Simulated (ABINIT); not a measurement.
# K2Se (Fm-3m): a self-consistent loop beyond G0W0, cycle by cycle, part 3 of 3

How far does self-consistency move the gap of K2Se (Fm-3m)?

ABINIT 10.8.3; LDA and many-body steps on it, plane waves. Known limits of the many-body steps: not at the basis limit; no spin-orbit coupling; coarse k mesh.

So far. Step 10 (evGW, cycle 1): Against G0W0 in ABINIT (2×2×2 mesh, 95 bands, screening to 106.1 eV, Godby-Needs plasmon pole), the gap moves by +0.499 eV. Step 13 (evGW, cycle 2): Against the cycle before, the gap moves by +0.045 eV.

## 15. Screening, 2×2×2 mesh, 95 bands, screening to 106.1 eV

This step: RPA screening on LDA from quasiparticle energies, plane waves, norm-conserving pseudopotentials.

File run.abi:

```
acell 3*1.0 Angstrom
rprim 
  0.000000000000 3.838000000000 3.838000000000
  3.838000000000 0.000000000000 3.838000000000
  3.838000000000 3.838000000000 0.000000000000
ntypat 2
znucl 19 34
natom 3
typat 1 1 2
xred 
  0.250000000000 0.250000000000 0.250000000000
  0.750000000000 0.750000000000 0.750000000000
  0.000000000000 0.000000000000 0.000000000000
pp_dirpath "pseudos"
pseudos "K.upf, Se.upf"
ecut 48
ngkpt 2 2 2
nshiftk 1
shiftk 0 0 0
kptopt 1
chksymbreak 0
istwfk *1
occopt 1
irdwfk 1
optdriver 3
nband 95
ecuteps 3.9
inclvkb 2
awtr 1
symchi 1
irdqps 1
gwcalctyp 10
nqptdm 2
qptdm 
  0.5000000000 0.0000000000 0.0000000000
  0.5000000000 0.5000000000 0.0000000000
indata_prefix "in"
outdata_prefix "out"
tmpdata_prefix "tmp"
```

File mrgscr.stdin:

```
2
merged
q0_SCR
out_SCR
1
```

Launch:

```bash
> OMP_NUM_THREADS=1 mpirun -n 4 abinit run.abi > log; mrgscr < mrgscr.stdin
```

Numbers of over 12 decimals in the logs are rounded to 6 here.

What it wrote:

```text
.Version 10.8.3 of ABINIT. v10.8.2 released Aug 2026.

 Symmetries : space group Fm -3 m (#225); Bravais cF (face-center cubic)
[... echo of the input left out ...]
== DATASET  1 ==================================================================
-   mpi_nproc: 4, omp_nthreads: 1 (-1 if OMP is not activated)

--- !DatasetInfo
iteration_state: {dtset: 1, }
dimensions: {natom: 3, nkpt: 3, mband: 95, nsppol: 1, nspinor: 1, nspden: 1, mpw: 12150, }
cutoff_energies: {ecut:  48.0, pawecutdg:  -1.0, }
[...]
q-point number  2        q = ( 0.500000, 0.500000, 0.000000) [r.l.u.]
--------------------------------------------------------------------------------
[... chi0 elements left out ...]
  Average fulfillment of the sum rule on Im[epsilon] for q-point    3 :     42.58  [%]

== END DATASET(S) ==============================================================
================================================================================

 -outvars: echo values of variables after computation  --------
           etotal      0.0000000000E+00
            nband          95
             nkpt           3
          spgroup         225
 [... the other variables as echoed above ...]

 Calculation completed.
```

Wall time 8.9 s (4 MPI ranks of Arm Neoverse V1, shared host); peak memory 1.2 GiB; 35 s of CPU time.

This step gave:

```yaml
plasma_frequency: 22.63 eV
plane_waves_in_the_screening_matrix: 283
```

This screening reads the quasiparticle levels of the cycle before.

## 16. evGW, cycle 3

This step: evGW on LDA, plane waves, norm-conserving pseudopotentials.

run.abi: that of step 15 with these lines changed.

```diff
@@ -24,14 +24,20 @@
 irdwfk 1
-optdriver 3
+optdriver 4
 nband 95
-ecuteps 3.9
-inclvkb 2
-awtr 1
-symchi 1
-irdqps 1
 gwcalctyp 10
-nqptdm 2
-qptdm 
+ecutsigx 48
+symsigma 1
+nkptgw 3
+kptgw 
+  0.0000000000 0.0000000000 0.0000000000
   0.5000000000 0.0000000000 0.0000000000
   0.5000000000 0.5000000000 0.0000000000
+bdgw 
+  19 27
+  19 27
+  19 27
+ecuteps 3.9
+irdscr 1
+ppmodel 1
+irdqps 1
 indata_prefix "in"
```

Launch:

```bash
> OMP_NUM_THREADS=1 mpirun -n 4 abinit run.abi > log
```

What it wrote:

```text
.Version 10.8.3 of ABINIT. v10.8.2 released Aug 2026.

 Symmetries : space group Fm -3 m (#225); Bravais cF (face-center cubic)
[... echo of the input left out ...]
== DATASET  1 ==================================================================
-   mpi_nproc: 4, omp_nthreads: 1 (-1 if OMP is not activated)

--- !DatasetInfo
iteration_state: {dtset: 1, }
dimensions: {natom: 3, nkpt: 3, mband: 95, nsppol: 1, nspinor: 1, nspden: 1, mpw: 12150, }
cutoff_energies: {ecut:  48.0, pawecutdg:  -1.0, }
[...]
Convergence of QP corrections
 >>>>> For spin  1 <<<<<
.  kptgw no:  1; Maximum DeltaE = (   0.000   0.000) for band index:  9
.  kptgw no:  2; Maximum DeltaE = (   0.000   0.000) for band index:  5
.  kptgw no:  3; Maximum DeltaE = (   0.002  -0.000) for band index:  6

== END DATASET(S) ==============================================================
================================================================================

 -outvars: echo values of variables after computation  --------
           etotal      0.0000000000E+00
            nband          95
             nkpt           3
          spgroup         225
 [... the other variables as echoed above ...]

 Calculation completed.
```

It took 18 s on 4 MPI ranks; peak memory 1.7 GiB; 72 s of CPU time.

Numbers from this step:

| Item | Value |
| --- | --- |
| quasiparticle gap on the points computed | 3.652 eV |
| gap of the density functional on the mesh | 1.896 eV |
| k of the valence top | 0.5, 0.5, 0 |
| k of the conduction bottom | 0, 0, 0 |
| least direct quasiparticle gap on the computed points | 3.763 eV |

Against the cycle before, the gap moves by +0.005 eV.

## 17. Side by side

Times are wall times on 4 MPI ranks of Arm Neoverse V1, shared host, good to a factor of about two. A run's time includes the screening step that it read.

```csv
run,mesh,bands,screening cutoff (eV),DFT gap (eV),gap on the mesh (eV),direct (eV),ε∞ used,time
G0W0,2×2×2,95,106.1,1.896,3.103,3.215,4.53,26 s
"evGW0, cycle 1",2×2×2,95,106.1,1.896,3.358,3.464,4.53,36 s
"evGW0, cycle 2",2×2×2,95,106.1,1.896,3.271,3.382,4.53,36 s
"evGW0, cycle 3",2×2×2,95,106.1,1.896,3.276,3.386,4.53,36 s
"evGW, cycle 1",2×2×2,95,106.1,1.896,3.602,3.712,3.61,39 s
"evGW, cycle 2",2×2×2,95,106.1,1.896,3.647,3.758,3.47,39 s
"evGW, cycle 3",2×2×2,95,106.1,1.896,3.652,3.763,3.45,39 s
```

## 18. What came out

| Property | Result |
| --- | --- |
| G0W0 | 3.103 eV |
| evGW0, cycle 1 | 3.358 eV |
| evGW0, cycle 2 | 3.271 eV |
| evGW0, cycle 3 | 3.276 eV |
| evGW, cycle 1 | 3.602 eV |
| evGW, cycle 2 | 3.647 eV |
| evGW, cycle 3 | 3.652 eV |
| known limits | not at the basis limit; no spin-orbit coupling; coarse k mesh |

In words: Only the bands that the input lists are updated; the others, empty or deep, keep the functional's energies or take a rigid shift. The evGW loop starts from the last levels of evGW0, so its cycles and time come on top of those. evGW0 ends at 3.28 eV, +0.17 eV from G0W0, after 3 cycles that took 56 s beside the first screening; the last moved the gap by 0.005 eV. evGW ends at 3.65 eV, +0.55 eV from G0W0, after 3 cycles that took 1.9 min beside the first screening; the last moved the gap by 0.005 eV. The first cycle of evGW0 takes the full correction, without the factor Z, so it overshoots the one-shot value. Bands and cutoff are finite, so the gap is not at the basis limit. The miss can reach some tenths of an eV and take either sign; the mesh is an error of its own. In the G0W0 runs levels were corrected at 2 k points alone, so a gap called «on the mesh» is the least over those, and an edge elsewhere would be missed. The 2×2×2 mesh is coarse for this cell, which bears on the long-range parts of exchange and screening. In the updated screening the q = 0 part is built from Kohn-Sham bands under a rigid shift, the other q from the quasiparticle levels. The many-body steps are scalar-relativistic: spin-orbit coupling is not in them.

[Paths, hosts, dates, memory and timing lines, banners, echoed tables and standing remarks are left out of the program output.]

[Logs are printed without paths, hosts, clocks, repeated set-up lines and the standing remarks that a program may print on its own settings, such as how far it seeks lower states.]

[Runs of the session that timed out or met a known fault of the program may be left out.]

[Hosts, paths, dates, database ids (printed as entryN), source tags and the programs' standing remarks are cut or masked in the printed files.]

[G0W0 gaps are taken among the corrected bands and points alone; a level outside them can change the order at an edge.]

[Where the unnamed code stands beside ABINIT at settings called matched, ABINIT's density can come from a denser mesh and the files from another edition; pairs whose starting gaps differed by over 0.03 eV were left out, so agreement reads better than it is.]
